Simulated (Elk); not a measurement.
# KCl (Sylvite): optical spectra by all-electron TDDFT kernels and BSE

Can a cheap TDDFT kernel stand in for the Bethe-Salpeter equation in KCl (Sylvite)?

Calculated with Elk 11.2.3 (patched build); PBE with a scissors shift, linear response and BSE, all-electron APW+lo.

## 1. Starting point

The structure is cubic, space group Fm-3m (No. 225). The conventional cell has a = 6.293 Å, b = 6.293 Å, c = 6.293 Å, α = 90.00°, β = 90.00°, γ = 90.00°. K has 6 Cl at 3.15 Å nearest. Nearest to Cl lie 6 K at 3.15 Å. Farther neighbours and most contacts between anions are not listed.

The cell and positions come from the Crystallography Open Database and are kept as given unless a step says otherwise.

## 2. Ground state

File elk.in:

```
tasks
  0

xctype
  20

rgkmax
  7.0

gmaxvr
  14.0

lmaxo
  7

lorbcnd
  .true.

tshift
  .false.

ngridk
  6 6 6

swidth
  0.0005

maxscl
  80

sppath
  './'

avec
  -0.0000000000 5.9459665594 5.9459665594
  5.9459665594 0.0000000000 5.9459665594
  5.9459665594 5.9459665594 -0.0000000000

atoms
  2
  'K.in'
  1
  0.0000000000 0.0000000000 0.0000000000
  'Cl.in'
  1
  0.5000000000 0.5000000000 0.5000000000
```

The run is started by

```bash
$ OMP_NUM_THREADS=8 elk > log
```

Numbers of over 12 decimals in the logs are rounded to 6 here.

The log of the run:

```text
┌─────────────────────────┐
│ Elk code version 11.2.3 │
└─────────────────────────┘

All units are atomic (Hartree, Bohr, etc.)

┌─────────────────────────────────────────────────┐
│ Ground-state run starting from atomic densities │
└─────────────────────────────────────────────────┘

Lattice vectors :
  -0.000000000       5.945966559       5.945966559
   5.945966559       0.000000000       5.945966559
   5.945966559       5.945966559      -0.000000000

Reciprocal lattice vectors :
 -0.5283569328      0.5283569328      0.5283569328
  0.5283569328     -0.5283569328      0.5283569328
  0.5283569328      0.5283569328     -0.5283569328

Unit cell volume      :    420.4335674
Brillouin zone volume :   0.5899867011

Muffin-tin inner radius fraction :   0.1000000000E-01

Nuclei treated as point charges

Species : 1 (K)
 parameters loaded from : K.in
 name : potassium
 nuclear charge    :   -19.00000000
 electronic charge :    19.00000000
 atomic mass :    71271.84090
 muffin-tin radius :    2.400000000
 number of radial points in muffin-tin :    993
 inner part over the whole radius :   0.9891652203E-02
 number on inner part of muffin-tin    :    697
 approximate nuclear radius :   0.6514746337E-04
 number of mesh points to nuclear radius :    319
 atomic positions (lattice), magnetic fields (Cartesian) :
  1 :   0.00000000  0.00000000  0.00000000    0.00000000  0.00000000  0.00000000

Species : 2 (Cl)
 parameters loaded from : Cl.in
 name : chlorine
 nuclear charge    :   -17.00000000
 electronic charge :    17.00000000
 atomic mass :    64626.86550
 muffin-tin radius :    2.200000000
 number of radial points in muffin-tin :    793
 inner part over the whole radius :   0.9992010025E-02
 number on inner part of muffin-tin    :    555
 approximate nuclear radius :   0.6305718926E-04
 number of mesh points to nuclear radius :    253
 atomic positions (lattice), magnetic fields (Cartesian) :
  1 :   0.50000000  0.50000000  0.50000000    0.00000000  0.00000000  0.00000000

Total number of atoms per unit cell :    2
Total muffin-tin volume :    102.5080739
 ratio of muffin-tin to unit cell volume :   0.2438151514

Spin treatment :
 spin-unpolarised

Number of Bravais lattice symmetries :   48
Number of crystal symmetries         :   48
Crystal has inversion symmetry
Real symmetric eigensolver will be used

k-point grid :      6     6     6
k-point offset :    0.000000000       0.000000000       0.000000000
k-point set is reduced with full crystal symmetry group
Total number of k-points :       16

Muffin-tin radius times maximum |G+k| :    7.000000000
 using average radius
Maximum |G+k| for APW functions       :    3.043478261
Maximum (1/2)|G+k|²                   :    4.631379962
Maximum |G| for potential and density :    14.00000000
Constant for pseudocharge density :    8
 order of it for each species :   15  15
[...]
Kohn-Sham potential initialised from atomic data

┌──────────────────────────────┐
│ Self-consistent loop started │
└──────────────────────────────┘

┌─────────────────┐
│ Loop number : 1 │
└─────────────────┘

Energies :
 Fermi                       :    -0.148452
 sum of occupied eigenvalues :     -613.34537078402
 electron kinetic            :      1070.8131644716
 core electron kinetic       :      1016.4215577291
 Coulomb                     :     -2073.1335831737
 Coulomb potential           :     -1600.1779428081
 nuclear-nuclear             :     -154.90029056377
 electron-nuclear            :     -2239.3055127566
 Hartree                     :      321.07222014664
 Madelung                    :     -1273.0446117697
 xc potential                :     -83.980592447543
 exchange                    :     -60.349338565122
 correlation                 :     -1.421389
 electron entropic           :    -0.10461158073681E-11
 total energy                :     -1064.0911460377

Density of states at Fermi energy :   0.1999544753E-06
 (states/Hartree/unit cell)

Estimated indirect band gap :   0.2147261330
 from k-point 1 to k-point 1
Estimated direct band gap   :   0.2147261330
 at k-point 1

Charges :
 core                        :    20.00000000
 valence                     :    16.00000000
 interstitial                :    2.627137373
 muffin-tins (core leakage)
  species : 1 (K)
   atom 1                    :    17.54831565     ( -0.1026248686E-06)
  species : 2 (Cl)
   atom 1                    :    15.82454698     (  0.1481577238E-04)
 total in muffin-tins        :    33.37286263
 total calculated charge     :    35.99992309
 total charge                :    36.00000000
 error                       :   0.7691322185E-04

[... loops left out ...]

┌──────────────────┐
│ Loop number : 14 │
└──────────────────┘

Energies :
 Fermi                       :    -0.26140437651135E-01
 sum of occupied eigenvalues :     -609.64995340495
 electron kinetic            :      1070.2572156191
 core electron kinetic       :      1016.0558010029
 Coulomb                     :     -2072.3263225639
 Coulomb potential           :     -1600.0974849018
 nuclear-nuclear             :     -154.90029056377
 electron-nuclear            :     -2237.7318422205
 Hartree                     :      320.30581022037
 Madelung                    :     -1272.2775801130
 xc potential                :     -79.809684122294
 exchange                    :     -60.279257734341
 correlation                 :     -1.420963
 electron entropic           :    -0.10331493742570E-11
 total energy                :     -1063.7693275807

Density of states at Fermi energy :   0.1999579776E-06
 (states/Hartree/unit cell)

Estimated indirect band gap :   0.1915018841
 from k-point 1 to k-point 1
Estimated direct band gap   :   0.1915018841
 at k-point 1

Charges :
 core                        :    20.00000000
 valence                     :    16.00000000
 interstitial                :    2.720781888
 muffin-tins (core leakage)
  species : 1 (K)
   atom 1                    :    17.59619400     ( -0.1017967790E-06)
  species : 2 (Cl)
   atom 1                    :    15.68302411     (  0.1515965941E-04)
 total in muffin-tins        :    33.27921811
 total calculated charge     :    35.99992790
 total charge                :    36.00000000
 error                       :   0.7210303261E-04

┌──────────────────────────────┐
│ Self-consistent loop stopped │
└──────────────────────────────┘

Wrote STATE.OUT
```

It took 3.7 s on 8 threads of AMD EPYC 9R45, shared host; peak memory 0.16 GiB.

Gap 5.21 eV, least direct gap 5.21 eV on this mesh.

## 3. TB09 potential

The TB09 potential is fitted to give wider gaps than a GGA at the cost of a density functional; the difference of the two least direct gaps sets the scissors shift.

Edit elk.in of step 2 so:

```diff
@@ -4,3 +4,3 @@
 xctype
-  20
+  100 208 12
 
@@ -28,3 +28,12 @@
 maxscl
-  80
+  35
+
+mixtype
+  3
+
+epspot
+  1.e-5
+
+epsengy
+  1.0
```

The run is started by

```bash
$ OMP_NUM_THREADS=8 elk > log
```

The log of the run:

```text
┌─────────────────────────┐
│ Elk code version 11.2.3 │
└─────────────────────────┘

All units are atomic (Hartree, Bohr, etc.)

┌─────────────────────────────────────────────────┐
│ Ground-state run starting from atomic densities │
└─────────────────────────────────────────────────┘

Lattice vectors :
  -0.000000000       5.945966559       5.945966559
   5.945966559       0.000000000       5.945966559
   5.945966559       5.945966559      -0.000000000

Reciprocal lattice vectors :
 -0.5283569328      0.5283569328      0.5283569328
[...]
valence                     :    16.00000000
 interstitial                :    2.417969290
 muffin-tins (core leakage)
  species : 1 (K)
   atom 1                    :    17.67183175     ( -0.1109191139E-06)
  species : 2 (Cl)
   atom 1                    :    15.91019896     (  0.1442251425E-04)
 total in muffin-tins        :    33.58203071
 total calculated charge     :    35.99992451
 total charge                :    36.00000000
 error                       :   0.7549205448E-04

Tran-Blaha '09 constant c :    1.405862116

┌──────────────────────────────┐
│ Self-consistent loop stopped │
└──────────────────────────────┘

Wrote STATE.OUT
[key lines of the parts left out:]
total energy                :     -1001.6596440049
```

It took 13 s on 8 threads; peak memory 0.19 GiB.

Gap 8.35 eV, least direct gap 8.35 eV on this mesh. The potential's own target was not met, but the gap had settled. The shift taken is 3.138 eV.

## 4. Shifted mesh for spectra

Spectra converge faster on a mesh shifted off the symmetry points, so the states are solved again there.

Edit elk.in of step 3 so:

```diff
@@ -4,3 +4,3 @@
 xctype
-  100 208 12
+  20
 
@@ -22,3 +22,3 @@
 ngridk
-  6 6 6
+  4 4 4
 
@@ -28,12 +28,9 @@
 maxscl
-  35
+  80
 
-mixtype
-  3
+vkloff
+  0.05 0.15 0.25
 
-epspot
-  1.e-5
-
-epsengy
-  1.0
+nempty
+  10
```

The run is started by

```bash
$ OMP_NUM_THREADS=8 elk > log
```

The log of the run:

```text
┌─────────────────────────┐
│ Elk code version 11.2.3 │
└─────────────────────────┘

All units are atomic (Hartree, Bohr, etc.)

┌─────────────────────────────────────────────────┐
│ Ground-state run starting from atomic densities │
└─────────────────────────────────────────────────┘

Lattice vectors :
  -0.000000000       5.945966559       5.945966559
   5.945966559       0.000000000       5.945966559
   5.945966559       5.945966559      -0.000000000

Reciprocal lattice vectors :
 -0.5283569328      0.5283569328      0.5283569328
[...]
Charges :
 core                        :    20.00000000
 valence                     :    16.00000000
 interstitial                :    2.720758902
 muffin-tins (core leakage)
  species : 1 (K)
   atom 1                    :    17.59618402     ( -0.1017967293E-06)
  species : 2 (Cl)
   atom 1                    :    15.68305707     (  0.1515972396E-04)
 total in muffin-tins        :    33.27924110
 total calculated charge     :    35.99993081
 total charge                :    36.00000000
 error                       :   0.6918664484E-04

┌──────────────────────────────┐
│ Self-consistent loop stopped │
└──────────────────────────────┘

Wrote STATE.OUT
[key lines of the parts left out:]
total energy                :     -1063.7693242165
```

Run time: 7.3 s. Hardware: 8 threads; peak memory 0.16 GiB.

Gap 5.29 eV, least direct gap 5.29 eV on this mesh.

## 5. Independent particles

The simplest spectrum: a sum over transitions, no local fields.

Edit elk.in of step 4 so:

```diff
@@ -1,3 +1,4 @@
 tasks
-  0
+  120
+  121
 
@@ -24,8 +25,2 @@
 
-swidth
-  0.0005
-
-maxscl
-  80
-
 vkloff
@@ -35,2 +30,20 @@
   10
+
+swidth
+  0.00551
+
+scissor
+  0.11533
+
+gmaxrf
+  2.5
+
+wplot
+  346 100 0
+  0.0 0.6376
+
+optcomp
+  1 1
+  2 2
+  3 3
```

The run is started by

```bash
$ OMP_NUM_THREADS=8 elk > log
```

The log of the run:

```text
┌─────────────────────────────────┐
│ Elk code version 11.2.3 started │
└─────────────────────────────────┘

Info(readinput): the functional depends on the density's gradient
 muffin-tin radial points multiplied by    2.00000
 (not where nrmtscf is given)

┌────────────────────┐
│ Current task : 120 │
└────────────────────┘

Info(genpmat): 1 of 64 k-points
Info(genpmat): 2 of 64 k-points
[... further progress lines ...]

Info(writepmat):
 momentum matrix elements written to file PMAT.OUT

┌────────────────────┐
│ Current task : 121 │
└────────────────────┘
Info(dielectric): 1 of 64 k-points
Info(dielectric): 2 of 64 k-points
[... further progress lines ...]

Info(dielectric):
 dielectric tensor written to EPSILON_ij.OUT
 optical conductivity written to SIGMA_ij.OUT
 for components
  i = 1, j = 1
  i = 2, j = 2
  i = 3, j = 3

┌──────────────────┐
│ Elk code stopped │
└──────────────────┘
```

Elapsed: 1.2 s, on 8 threads; peak memory 0.11 GiB.

ε(0) = 2.12, tallest peak 3.77 at 13.54 eV.

## 6. RPA with local fields

Local fields come in through the Hartree kernel.

Edit elk.in of step 5 so:

```diff
@@ -1,4 +1,3 @@
 tasks
-  120
-  121
+  320
 
@@ -38,3 +37,3 @@
 gmaxrf
-  2.5
+  1.5
 
@@ -48,2 +47,5 @@
   3 3
+
+fxctype
+  1
```

The run is started by

```bash
$ OMP_NUM_THREADS=8 elk > log
```

The log of the run:

```text
┌─────────────────────────────────┐
│ Elk code version 11.2.3 started │
└─────────────────────────────────┘

Info(readinput): the functional depends on the density's gradient
 muffin-tin radial points multiplied by    2.00000
 (not where nrmtscf is given)

┌────────────────────┐
│ Current task : 320 │
└────────────────────┘
Info(tddftlr): 1 of 64 k-points
Info(tddftlr): 2 of 64 k-points
[... further progress lines ...]

Info(tddftlr):
 Dielectric tensor written to EPSILON_TDDFT_ij.OUT
 Inverse written to EPSINV_TDDFT_ij.OUT
 Macroscopic part written to EPSM_TDDFT_ij.OUT
 for components
  i = 1, j = 1
  i = 2, j = 2
  i = 3, j = 3

 Faraday angle parameters Δδ and Δβ written to FARADAY.OUT
 MOKE Kerr angle written to KERR_TDDFT.OUT
 Magnetic linear dichroism (MLD) spectrum written to MLD.OUT

 Note that the q-vector is zero and therefore the head of the
 tensor is a 3 × 3 matrix and the wings are 3 × ngrf matrices

┌──────────────────┐
│ Elk code stopped │
└──────────────────┘
```

It took 2.3 s on 8 threads; peak memory 0.13 GiB; 13 s of CPU time.

ε(0) = 1.90, tallest peak 2.42 at 11.08 eV.

## 7. Bootstrap kernel

The bootstrap kernel is long-ranged and tied to the screening, and can bind an exciton.

Edit elk.in of step 6 so:

```diff
@@ -49,3 +49,3 @@
 fxctype
-  1
+  210
```

The run is started by

```bash
$ OMP_NUM_THREADS=8 elk > log
```

The log of the run:

```text
┌─────────────────────────────────┐
│ Elk code version 11.2.3 started │
└─────────────────────────────────┘

Info(readinput): the functional depends on the density's gradient
 muffin-tin radial points multiplied by    2.00000
 (not where nrmtscf is given)

┌────────────────────┐
│ Current task : 320 │
└────────────────────┘
Info(tddftlr): 1 of 64 k-points
Info(tddftlr): 2 of 64 k-points
[... further progress lines ...]
Info(tddftlr): done 10 bootstrap iterations
 head of matrix v⁻¹⸍² f_xc v⁻¹⸍² :   0.3165492673
  multiplied by -4π gives α :   -3.977875411
Info(tddftlr): done 20 bootstrap iterations
 head of matrix v⁻¹⸍² f_xc v⁻¹⸍² :   0.3160527167
  multiplied by -4π gives α :   -3.971635572

Info(tddftlr):
 Dielectric tensor written to EPSILON_TDDFT_ij.OUT
 Inverse written to EPSINV_TDDFT_ij.OUT
 Macroscopic part written to EPSM_TDDFT_ij.OUT
 for components
  i = 1, j = 1
  i = 2, j = 2
  i = 3, j = 3

 Faraday angle parameters Δδ and Δβ written to FARADAY.OUT
 MOKE Kerr angle written to KERR_TDDFT.OUT
 Magnetic linear dichroism (MLD) spectrum written to MLD.OUT

 Note that the q-vector is zero and therefore the head of the
 tensor is a 3 × 3 matrix and the wings are 3 × ngrf matrices

┌──────────────────┐
│ Elk code stopped │
└──────────────────┘
```

Wall time 2.4 s (8 threads); peak memory 0.13 GiB.

ε(0) = 2.25, tallest peak 6.10 at 9.38 eV.

## 8. Adiabatic LDA kernel

A local kernel lacks the 1/q² term that binds excitons in a solid.

Edit elk.in of step 7 so:

```diff
@@ -49,3 +49,3 @@
 fxctype
-  210
+  3
```

The run is started by

```bash
$ OMP_NUM_THREADS=8 elk > log
```

The log of the run:

```text
┌─────────────────────────────────┐
│ Elk code version 11.2.3 started │
└─────────────────────────────────┘

Info(readinput): the functional depends on the density's gradient
 muffin-tin radial points multiplied by    2.00000
 (not where nrmtscf is given)

┌────────────────────┐
│ Current task : 320 │
└────────────────────┘
Info(tddftlr): 2 of 64 k-points
Info(tddftlr): 3 of 64 k-points
[... further progress lines ...]

Info(tddftlr):
 Dielectric tensor written to EPSILON_TDDFT_ij.OUT
 Inverse written to EPSINV_TDDFT_ij.OUT
 Macroscopic part written to EPSM_TDDFT_ij.OUT
 for components
  i = 1, j = 1
  i = 2, j = 2
  i = 3, j = 3

 Faraday angle parameters Δδ and Δβ written to FARADAY.OUT
 MOKE Kerr angle written to KERR_TDDFT.OUT
 Magnetic linear dichroism (MLD) spectrum written to MLD.OUT

 Note that the q-vector is zero and therefore the head of the
 tensor is a 3 × 3 matrix and the wings are 3 × ngrf matrices

┌──────────────────┐
│ Elk code stopped │
└──────────────────┘
```

Run time: 2.7 s. Hardware: 8 threads; peak memory 0.13 GiB.

ε(0) = 1.97, tallest peak 2.83 at 14.09 eV.

## 9. Inverse dielectric matrix

The static inverse dielectric matrix screens the electron-hole attraction in the next steps.

Edit elk.in of step 8 so:

```diff
@@ -1,3 +1,3 @@
 tasks
-  320
+  180
 
@@ -37,3 +37,3 @@
 gmaxrf
-  1.5
+  2.5
 
@@ -47,5 +47,2 @@
   3 3
-
-fxctype
-  3
```

The run is started by

```bash
$ OMP_NUM_THREADS=8 elk > log
```

The log of the run:

```text
┌─────────────────────────────────┐
│ Elk code version 11.2.3 started │
└─────────────────────────────────┘

Info(readinput): the functional depends on the density's gradient
 muffin-tin radial points multiplied by    2.00000
 (not where nrmtscf is given)

┌────────────────────┐
│ Current task : 180 │
└────────────────────┘

Info(epsinv): 1 of 8 q-points
Info(epsinv): 2 of 8 q-points
[... further progress lines ...]

Info(writeepsinv):
 inverse RPA dielectric function, ϵ⁻¹(G,G',q,w), written to EPSINV.OUT

┌──────────────────┐
│ Elk code stopped │
└──────────────────┘
```

Elapsed: 17 s, on 8 threads; peak memory 0.12 GiB; 1.9 min of CPU time.

## 10. BSE

Light makes an electron and a hole together. The Bethe-Salpeter equation adds their screened attraction and their exchange, in a window of bands around the gap.

Edit elk.in of step 9 so:

```diff
@@ -1,3 +1,5 @@
 tasks
-  180
+  185
+  186
+  187
 
@@ -48,2 +50,8 @@
 
+nvbse
+  3
+
+ncbse
+  3
+
 sppath
```

The run is started by

```bash
$ OMP_NUM_THREADS=8 elk > log
```

The log of the run:

```text
┌─────────────────────────────────┐
│ Elk code version 11.2.3 started │
└─────────────────────────────────┘

Info(readinput): the functional depends on the density's gradient
 muffin-tin radial points multiplied by    2.00000
 (not where nrmtscf is given)

┌────────────────────┐
│ Current task : 185 │
└────────────────────┘

Info(writehmlbse): setting up BSE Hamiltonian matrix
Info(hmlxbse): 1 of 64 k-points
Info(hmlxbse): 2 of 64 k-points
[... further progress lines ...]

Info(writehmlbse): BSE Hamiltonian matrix written to HMLBSE.OUT

┌────────────────────┐
│ Current task : 186 │
└────────────────────┘
Info(writeevbse): diagonalising the BSE Hamiltonian matrix

Info(writeevbse):
 BSE eigenvectors and eigenvalues written to EVBSE.OUT
 BSE eigenvalues written to EIGVAL_BSE.OUT

┌────────────────────┐
│ Current task : 187 │
└────────────────────┘

Info(dielectric_bse):
 dielectric tensor written to EPSILON_BSE_ij.OUT
 for components
  i = 1, j = 1
  i = 2, j = 2
  i = 3, j = 3

┌──────────────────┐
│ Elk code stopped │
└──────────────────┘
```

Wall time 24 s (8 threads); peak memory 0.15 GiB; 1.8 min of CPU time.

ε(0) = 1.71, tallest peak 4.66 at 6.97 eV; lowest state 6.938 eV.

The ε₂, BSE has structure finer than the step of the table below, so its rows give means over 0.5 eV, whole bins alone (the curve runs from 0 to 17.3 eV). Peaks (eV: height): 6.97: 4.66, 7.82: 3.36, 8.37: 4.17, 9.23: 1.64, 10.28: 1.34, 11.73: 2.23.

Broadening 0.15 eV; scissors 3.14 eV from TB09; shifted mesh; transition window only; mean of xx, yy and zz. Limits: finite bands, cutoff and mesh; exciton not shown settled in the k mesh. Table of ε₂, BSE by photon energy; means over each step:

```
photon energy (eV)  ε₂, BSE
               0.5  0.00158
               1.0  0.00324
               1.5  0.00507
               2.0  0.00718
               2.5  0.00974
               3.0   0.0130
               3.5   0.0173
               4.0   0.0235
               4.5   0.0330
               5.0   0.0491
               5.5   0.0813
               6.0    0.168
               6.5    0.703
               7.0     2.99
               7.5     1.46
               8.0     2.36
               8.5     2.77
               9.0     1.29
               9.5    0.990
              10.0    0.968
              10.5     1.09
              11.0    0.631
              11.5     1.12
              12.0     1.27
              12.5    0.486
              13.0    0.206
              13.5   0.0686
              14.0   0.0349
              14.5   0.0237
              15.0   0.0176
              15.5   0.0138
              16.0   0.0112
              16.5  0.00926
              17.0  0.00782
```

[end of part 1 of 2]

[Paths, hosts, dates, memory and timing lines, banners, echoed tables and standing remarks are left out of the program output.]

[Logs are printed without paths, hosts, clocks, repeated set-up lines and the standing remarks that a program may print on its own settings, such as how far it seeks lower states.]

[Runs of the session that timed out or met a known fault of the program may be left out.]

[Hosts, paths, dates, database ids (printed as entryN), source tags and the programs' standing remarks are cut or masked in the printed files.]
